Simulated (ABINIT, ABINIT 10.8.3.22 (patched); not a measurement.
# Li3OBr (Pm-3m): RPA correlation energy against the basis

Wanted: RPA correlation energy of Li3OBr (Pm-3m), with cost.

Main program and level: ABINIT 10.8.3.22 (patched build); LDA and many-body steps on it, plane waves.

### Step 1. Set-up

It takes space group Pm-3m (No. 221, cubic). The conventional cell has a = 3.949 Å, b = 3.949 Å, c = 3.949 Å, α = 90.00°, β = 90.00°, γ = 90.00°. Nearest to Li lie 2 O at 1.97 Å and 4 Br at 2.79 Å and 8 Li at 2.79 Å. Br has 12 Li at 2.79 Å nearest. Nearest to O lie 6 Li at 1.97 Å. Farther neighbours and most contacts between anions are not listed.

The cell and positions are those that the Materials Project relaxed with its own functionals (PBE, PBE+U or r2SCAN), kept fixed.

### Step 2. Empty states on the mesh, 2×2×2 mesh, 212 bands

This step: ABINIT 10.8.3.22 (patched build); DFT, LDA, plane waves, norm-conserving pseudopotentials.

The sums over transitions need many empty states on a uniform mesh; this step solves for them.

Contents of run.abi:

```
acell 3*1.0 Angstrom
rprim 
  3.948643000000 0.000000000000 0.000000000000
  0.000000000000 3.948643000000 0.000000000000
  0.000000000000 0.000000000000 3.948643000000
ntypat 3
znucl 3 35 8
natom 5
typat 1 1 1 2 3
xred 
  0.500000000000 0.000000000000 0.000000000000
  0.000000000000 0.000000000000 0.500000000000
  0.000000000000 0.500000000000 0.000000000000
  0.500000000000 0.500000000000 0.500000000000
  0.000000000000 0.000000000000 0.000000000000
pp_dirpath "pseudos"
pseudos "Li.upf, Br.upf, O.upf"
ecut 36
ngkpt 2 2 2
nshiftk 1
shiftk 0 0 0
kptopt 1
chksymbreak 0
iscf -2
irdden 1
istwfk *1
nband 212
nbdbuf 18
tolwfr 1e-09
nstep 60
prtvol 0
indata_prefix "in"
outdata_prefix "out"
tmpdata_prefix "tmp"
```

Run with:

```sh
> abinit run.abi > log
```

Numbers of over 12 decimals in the logs are rounded to 6 here.

What it wrote:

```text
.Version 10.8.3.22 of ABINIT. v10.8.2 released Aug 2026.

 Symmetries : space group Pm -3 m (#221); Bravais cP (primitive cubic)
[... echo of the input left out ...]
== DATASET  1 ==================================================================
-   mpi_nproc: 1, omp_nthreads: -1 (-1 if OMP is not activated)

--- !DatasetInfo
iteration_state: {dtset: 1, }
dimensions: {natom: 5, nkpt: 4, mband: 212, nsppol: 1, nspinor: 1, nspden: 1, mpw: 4337, }
cutoff_energies: {ecut:  36.0, pawecutdg:  -1.0, }
electrons: {nelect:   2.20000000E+01, charge:   0.00000000E+00, occopt:   1.00000000E+00, tsmear:   1.00000000E-02, }

 Real(R)+Recip(G) space primitive vectors, cartesian coordinates (Bohr,Bohr^-1):
 R(1)=  7.4618538  0.0000000  0.0000000  G(1)=  0.1340150  0.0000000  0.0000000
 R(2)=  0.0000000  7.4618538  0.0000000  G(2)=  0.0000000  0.1340150  0.0000000
 R(3)=  0.0000000  0.0000000  7.4618538  G(3)=  0.0000000  0.0000000  0.1340150
 Unit cell volume ucvol=  4.1547052E+02 bohr^3
 Angles (23,13,12)=  9.00000000E+01  9.00000000E+01  9.00000000E+01 degrees

 getcut: wavevector=  0.0000  0.0000  0.0000  ngfft=  45  45  45
         ecut(hartree)=     36.000   => boxcut(ratio)=   2.18318

--- Pseudopotential description ------------------------------------------------
- Li Generated using ONCVPSP code by D. R. Hamann
-  3.00000   3.00000  180309                  znucl, zion, pspdat
12 -1012 1 -1 1944                            pspcod,pspxc,lmax,lloc,mmax
     nproj     2     2     0
  pspatm : epsatm=    2.61415252
         --- l  ekb(1:nproj) -->
             0   -4.854561   -1.448487
             1   -2.179236   -0.444438
 pspatm: atomic psp has been read  and splines computed

- Br Generated using ONCVPSP code by D. R. Hamann
- 35.00000   7.00000  180309                  znucl, zion, pspdat
12 -1012 2 -1 1084                            pspcod,pspxc,lmax,lloc,mmax
     nproj     2     2     2
  pspatm : epsatm=   10.24179696
         --- l  ekb(1:nproj) -->
             0    8.567727    0.916355
[...]
pspatm: atomic psp has been read  and splines computed

- O Generated using ONCVPSP code by D. R. Hamann
-  8.00000   6.00000  201201                  znucl, zion, pspdat
12 -1012 2 -1 926                             pspcod,pspxc,lmax,lloc,mmax
     nproj     2     2     1
  pspatm : epsatm=    6.27558587
         --- l  ekb(1:nproj) -->
[...]
2   -1.033686
 pspatm: atomic psp has been read  and splines computed

--------------------------------------------------------------------------------

================================================================================
 prteigrs : about to open file out_EIG
 Non-SCF case, kpt    1 (  0.00000  0.00000  0.00000), residuals and eigenvalues=
  7.12E-11  5.73E-11  7.48E-10  6.30E-11  6.53E-10  3.38E-11  3.21E-11  7.49E-10
  6.73E-11  1.34E-10  1.27E-10  1.25E-10  4.77E-11  3.67E-10  1.15E-10  6.13E-10
  9.96E-10  3.33E-11  6.35E-11  4.25E-10  2.52E-11  1.77E-10  5.57E-10  3.60E-11
[...]
7.24E-05  3.41E-05  1.98E-04  1.25E-03
 -1.4989E+00 -1.4964E+00 -1.4964E+00 -4.8496E-01 -4.4944E-01 -3.9808E-02
 -3.9808E-02 -3.9808E-02  5.3807E-02  5.3807E-02  5.3807E-02  2.3300E-01
  2.9443E-01  2.9443E-01  4.8856E-01  4.8856E-01  4.8856E-01  4.9867E-01
[...]
4.3508E+00  4.3508E+00  4.3508E+00  4.3833E+00  4.3833E+00  4.3833E+00
  4.4175E+00  4.4432E+00  4.4432E+00  4.4432E+00  4.4640E+00  4.4861E+00
  4.4866E+00  4.4967E+00
 prteigrs : prtvol=0 or 1, do not print more k-points.

--- !ResultsGS
iteration_state: {dtset: 1, }
comment   : Summary of ground state results
lattice_vectors:
- [  7.4618538,   0.0000000,   0.0000000, ]
- [  0.0000000,   7.4618538,   0.0000000, ]
- [  0.0000000,   0.0000000,   7.4618538, ]
lattice_lengths: [   7.46185,    7.46185,    7.46185, ]
lattice_angles: [ 90.000,  90.000,  90.000, ] # degrees, (23, 13, 12)
lattice_volume:   4.1547052E+02
convergence: {deltae:  0.000E+00, res2:  0.000E+00, residm:  9.990E-10, diffor:  0.000E+00, }
etotal    :  -5.38859351E+01
entropy   :   0.00000000E+00
fermie    :   6.90579911E-02
cartesian_stress_tensor: null
pressure_GPa: null
xred      :
- [  5.0000E-01,   0.0000E+00,   0.0000E+00, Li]
- [  0.0000E+00,   0.0000E+00,   5.0000E-01, Li]
- [  0.0000E+00,   5.0000E-01,   0.0000E+00, Li]
- [  5.0000E-01,   5.0000E-01,   5.0000E-01, Br]
- [  0.0000E+00,   0.0000E+00,   0.0000E+00,  O]
cartesian_forces: null
force_length_stats: {min: null, max: null, mean: null, }

 Integrated electronic density in atomic spheres:
 ------------------------------------------------
 Atom  Sphere_radius  Integrated_density
[...]
================================================================================

 ----iterations are completed or convergence reached----

 Mean square residual over all n,k,spin=   32.347E-11; max=  99.901E-11
 reduced coordinates (array xred) for    5 atoms
[...]
0.500000000000      0.500000000000      0.500000000000
       0.000000000000      0.000000000000      0.000000000000

 cartesian coordinates (angstrom) at end:
    1      1.974322     0.000000     0.000000
    2      0.000000     0.000000     1.974322
    3      0.000000     1.974322     0.000000
    4      1.974322     1.974322     1.974322
    5      0.000000     0.000000     0.000000
 length scales=  1.889726125908  1.889726125908  1.889726125908 bohr
              =  1.000000000000  1.000000000000  1.000000000000 angstroms
 prteigrs : about to open file out_EIG
 Eigenvalues (hartree) for nkpt=   4  k points:
 kpt#   1, nband=212, wtk=  0.12500, kpt=  0.0000  0.0000  0.0000 (reduced coord)
[...]
4.24981    4.26111    4.26111    4.34382    4.34382    4.34382    4.35084    4.35084
   4.35084    4.38332    4.38332    4.38332    4.41752    4.44315    4.44315    4.44317
   4.46399    4.48610    4.48663    4.49673
 prteigrs : prtvol=0 or 1, do not print more k-points.

== END DATASET(S) ==============================================================
================================================================================

 -outvars: echo values of variables after computation  --------
            nband         212
             nkpt           4
          spgroup         221
 [... the other variables as echoed above ...]

 Calculation completed.
```

Elapsed: 64 s, on 1 MPI rank of AMD EPYC 9R45, shared host; peak memory 0.13 GiB.

This step gave:

| Item | Value |
| --- | --- |
| gap | 4.253 eV |
| k of the valence top | 0.5, 0.5, 0 |
| k of the conduction bottom | 0.5, 0.5, 0 |
| least direct gap | 4.253 eV |
| k points computed | 4 |
| lowest point of the top converged band, above the valence top | 110.5566 eV |

On this mesh the gap is 4.253 eV.

The density comes from a self-consistent run that is not shown.

### Step 3. RPA energy: 2×2×2 mesh, 41 bands, screening to 43.5 eV

The RPA dielectric matrix is built and inverted for each q.

This step: RPA screening on LDA, plane waves, norm-conserving pseudopotentials.

run.abi: that of step 2 with these lines changed.

```diff
@@ -23,10 +23,15 @@
 chksymbreak 0
-iscf -2
-irdden 1
 istwfk *1
-nband 212
-nbdbuf 18
-tolwfr 1e-09
-nstep 60
-prtvol 0
+occopt 1
+irdwfk 1
+optdriver 3
+nband 41
+ecuteps 1.6
+inclvkb 2
+awtr 1
+symchi 1
+gwcalctyp 1
+nfreqre 0
+nfreqim 8
+gwrpacorr 1
 indata_prefix "in"
```

Run with:

```sh
> abinit run.abi > log
```

What it wrote:

```text
.Version 10.8.3.22 of ABINIT. v10.8.2 released Aug 2026.

 Symmetries : space group Pm -3 m (#221); Bravais cP (primitive cubic)
[... echo of the input left out ...]
== DATASET  1 ==================================================================
-   mpi_nproc: 1, omp_nthreads: -1 (-1 if OMP is not activated)

--- !DatasetInfo
iteration_state: {dtset: 1, }
dimensions: {natom: 5, nkpt: 4, mband: 41, nsppol: 1, nspinor: 1, nspden: 1, mpw: 4337, }
cutoff_energies: {ecut:  36.0, pawecutdg:  -1.0, }
electrons: {nelect:   2.20000000E+01, charge:   0.00000000E+00, occopt:   1.00000000E+00, tsmear:   1.00000000E-02, }

 SCREENING: Calculation of the susceptibility and dielectric matrices

 Based on a program developped by R.W. Godby, V. Olevano, G. Onida, and L. Reining.
 Incorporated in ABINIT by V. Olevano, G.-M. Rignanese, and M. Torrent.
.Using double precision arithmetic ; gwpc =  8

[... cell and pseudopotentials left out ...]
--------------------------------------------------------------------------------

 ==== K-mesh for the wavefunctions ====
 Number of points in the irreducible wedge :     4
[... list of points left out ...]
 Together with 48 symmetry operations and time-reversal symmetry
 yields     8 points in the full Brillouin Zone.

 ==== Q-mesh for the screening function ====
 Number of points in the irreducible wedge :     4
[... list of points left out ...]
 Together with 48 symmetry operations and time-reversal symmetry
 yields     8 points in the full Brillouin Zone.

 setmesh: FFT mesh size selected  =    25x   25x   25
          total number of points  =        15625

 vcoul_init : cutoff-mode = AUXILIARY_FUNCTION
 q-points for optical limit:   1
     1)      0.000010    0.000020    0.000030

- screening: taking advantage of time-reversal symmetry
- Maximum band index for partially occupied states nbvw = 11
- Remaining bands to be divided among processors   nbcw = 30
- Number of bands treated by each node ~30

 Number of electrons calculated from density =   22.0000; Expected =   22.0000
 average of density, n =  0.052952
 r_s =    1.6520
 omega_plasma =   22.1971 [eV]

 calculating chi0 at frequencies [eV] :
  1    0.000000E+00    0.000000E+00
  2    0.000000E+00    1.343289E+03
  3    0.000000E+00    2.404413E+02
[...]
8    0.000000E+00    3.079585E+00
  9    0.000000E+00    5.512287E-01

--------------------------------------------------------------------------------
  q-point number  1        q = ( 0.000000, 0.000000, 0.000000) [r.l.u.]
--------------------------------------------------------------------------------
[... chi0 elements left out ...]
  [... further frequencies ...]

 For q-point:  0.000010 0.000020 0.000030
  dielectric constant =   4.5262
  dielectric constant without local fields =   4.9944

  Average fulfillment of the sum rule on Im[epsilon] for q-point    1 :     45.38  [%]
[... wings left out ...]
  q-point number  2        q = ( 0.500000, 0.000000, 0.000000) [r.l.u.]
--------------------------------------------------------------------------------
[... chi0 elements left out ...]
  [... further frequencies ...]

  Average fulfillment of the sum rule on Im[epsilon] for q-point    2 :     56.39  [%]

 [... 2 further q-points ...]
```

It took 2.8 s on 1 MPI rank; peak memory 0.15 GiB.

This step gave:

| Property | Result |
| --- | --- |
| ε∞ with local fields, on this mesh, along the program's q direction | 4.526 |
| the same without local fields | 4.994 |
| plasma frequency | 22.20 eV |
| plane waves in the screening matrix | 33 |
| RPA correlation energy | -7.582 eV |

Local fields lower ε∞ by 9 %. On a Γ-centred mesh this coarse the value itself is usually too large, while a short band sum pulls it down.

### Step 4. RPA energy: 2×2×2 mesh, 75 bands, screening to 70.7 eV

run.abi: that of step 3 with these lines changed.

```diff
@@ -27,4 +27,4 @@
 optdriver 3
-nband 41
-ecuteps 1.6
+nband 75
+ecuteps 2.6
 inclvkb 2
```

Run with:

```sh
> abinit run.abi > log
```

What it wrote:

```text
.Version 10.8.3.22 of ABINIT. v10.8.2 released Aug 2026.

 Symmetries : space group Pm -3 m (#221); Bravais cP (primitive cubic)
[... echo of the input left out ...]
== DATASET  1 ==================================================================
-   mpi_nproc: 1, omp_nthreads: -1 (-1 if OMP is not activated)

--- !DatasetInfo
iteration_state: {dtset: 1, }
dimensions: {natom: 5, nkpt: 4, mband: 75, nsppol: 1, nspinor: 1, nspden: 1, mpw: 4337, }
cutoff_energies: {ecut:  36.0, pawecutdg:  -1.0, }
electrons: {nelect:   2.20000000E+01, charge:   0.00000000E+00, occopt:   1.00000000E+00, tsmear:   1.00000000E-02, }

 SCREENING: Calculation of the susceptibility and dielectric matrices

 Based on a program developped by R.W. Godby, V. Olevano, G. Onida, and L. Reining.
 Incorporated in ABINIT by V. Olevano, G.-M. Rignanese, and M. Torrent.
.Using double precision arithmetic ; gwpc =  8

[... cell and pseudopotentials left out ...]
--------------------------------------------------------------------------------

 ==== K-mesh for the wavefunctions ====
 Number of points in the irreducible wedge :     4
[...]
- Number of bands treated by each node ~64

 Number of electrons calculated from density =   22.0000; Expected =   22.0000
 average of density, n =  0.052952
 r_s =    1.6520
 omega_plasma =   22.1971 [eV]

 calculating chi0 at frequencies [eV] :
  1    0.000000E+00    0.000000E+00
  2    0.000000E+00    1.343289E+03
  3    0.000000E+00    2.404413E+02
[...]
8    0.000000E+00    3.079585E+00
  9    0.000000E+00    5.512287E-01

--------------------------------------------------------------------------------
  q-point number  1        q = ( 0.000000, 0.000000, 0.000000) [r.l.u.]
--------------------------------------------------------------------------------
[... chi0 elements left out ...]
  [... further frequencies ...]

 For q-point:  0.000010 0.000020 0.000030
  dielectric constant =   4.4871
  dielectric constant without local fields =   5.0159

  Average fulfillment of the sum rule on Im[epsilon] for q-point    1 :     64.42  [%]
[... wings left out ...]
  q-point number  2        q = ( 0.500000, 0.000000, 0.000000) [r.l.u.]
--------------------------------------------------------------------------------
[... chi0 elements left out ...]
  [... further frequencies ...]

  Average fulfillment of the sum rule on Im[epsilon] for q-point    2 :     71.53  [%]

 [... 2 further q-points ...]
```

Wall time 4.5 s (1 MPI rank); peak memory 0.18 GiB.

Numbers from this step:

- ε∞ with local fields, on this mesh, along the program's q direction: 4.487
- the same without local fields: 5.016
- plasma frequency: 22.20 eV
- plane waves in the screening matrix: 81
- RPA correlation energy: -12.87 eV

(Part 1 of 2 ends here.)

[Paths, hosts, dates, memory and timing lines, banners, echoed tables and standing remarks are left out of the program output.]

[Logs are printed without paths, hosts, clocks, repeated set-up lines and the standing remarks that a program may print on its own settings, such as how far it seeks lower states.]

[Runs of the session that timed out or met a known fault of the program may be left out.]

[Hosts, paths, dates, database ids (printed as entryN), source tags and the programs' standing remarks are cut or masked in the printed files.]

[G0W0 gaps are taken among the corrected bands and points alone; a level outside them can change the order at an edge.]

[Where the unnamed code stands beside ABINIT at settings called matched, ABINIT's density can come from a denser mesh and the files from another edition; pairs whose starting gaps differed by over 0.03 eV were left out, so agreement reads better than it is.]
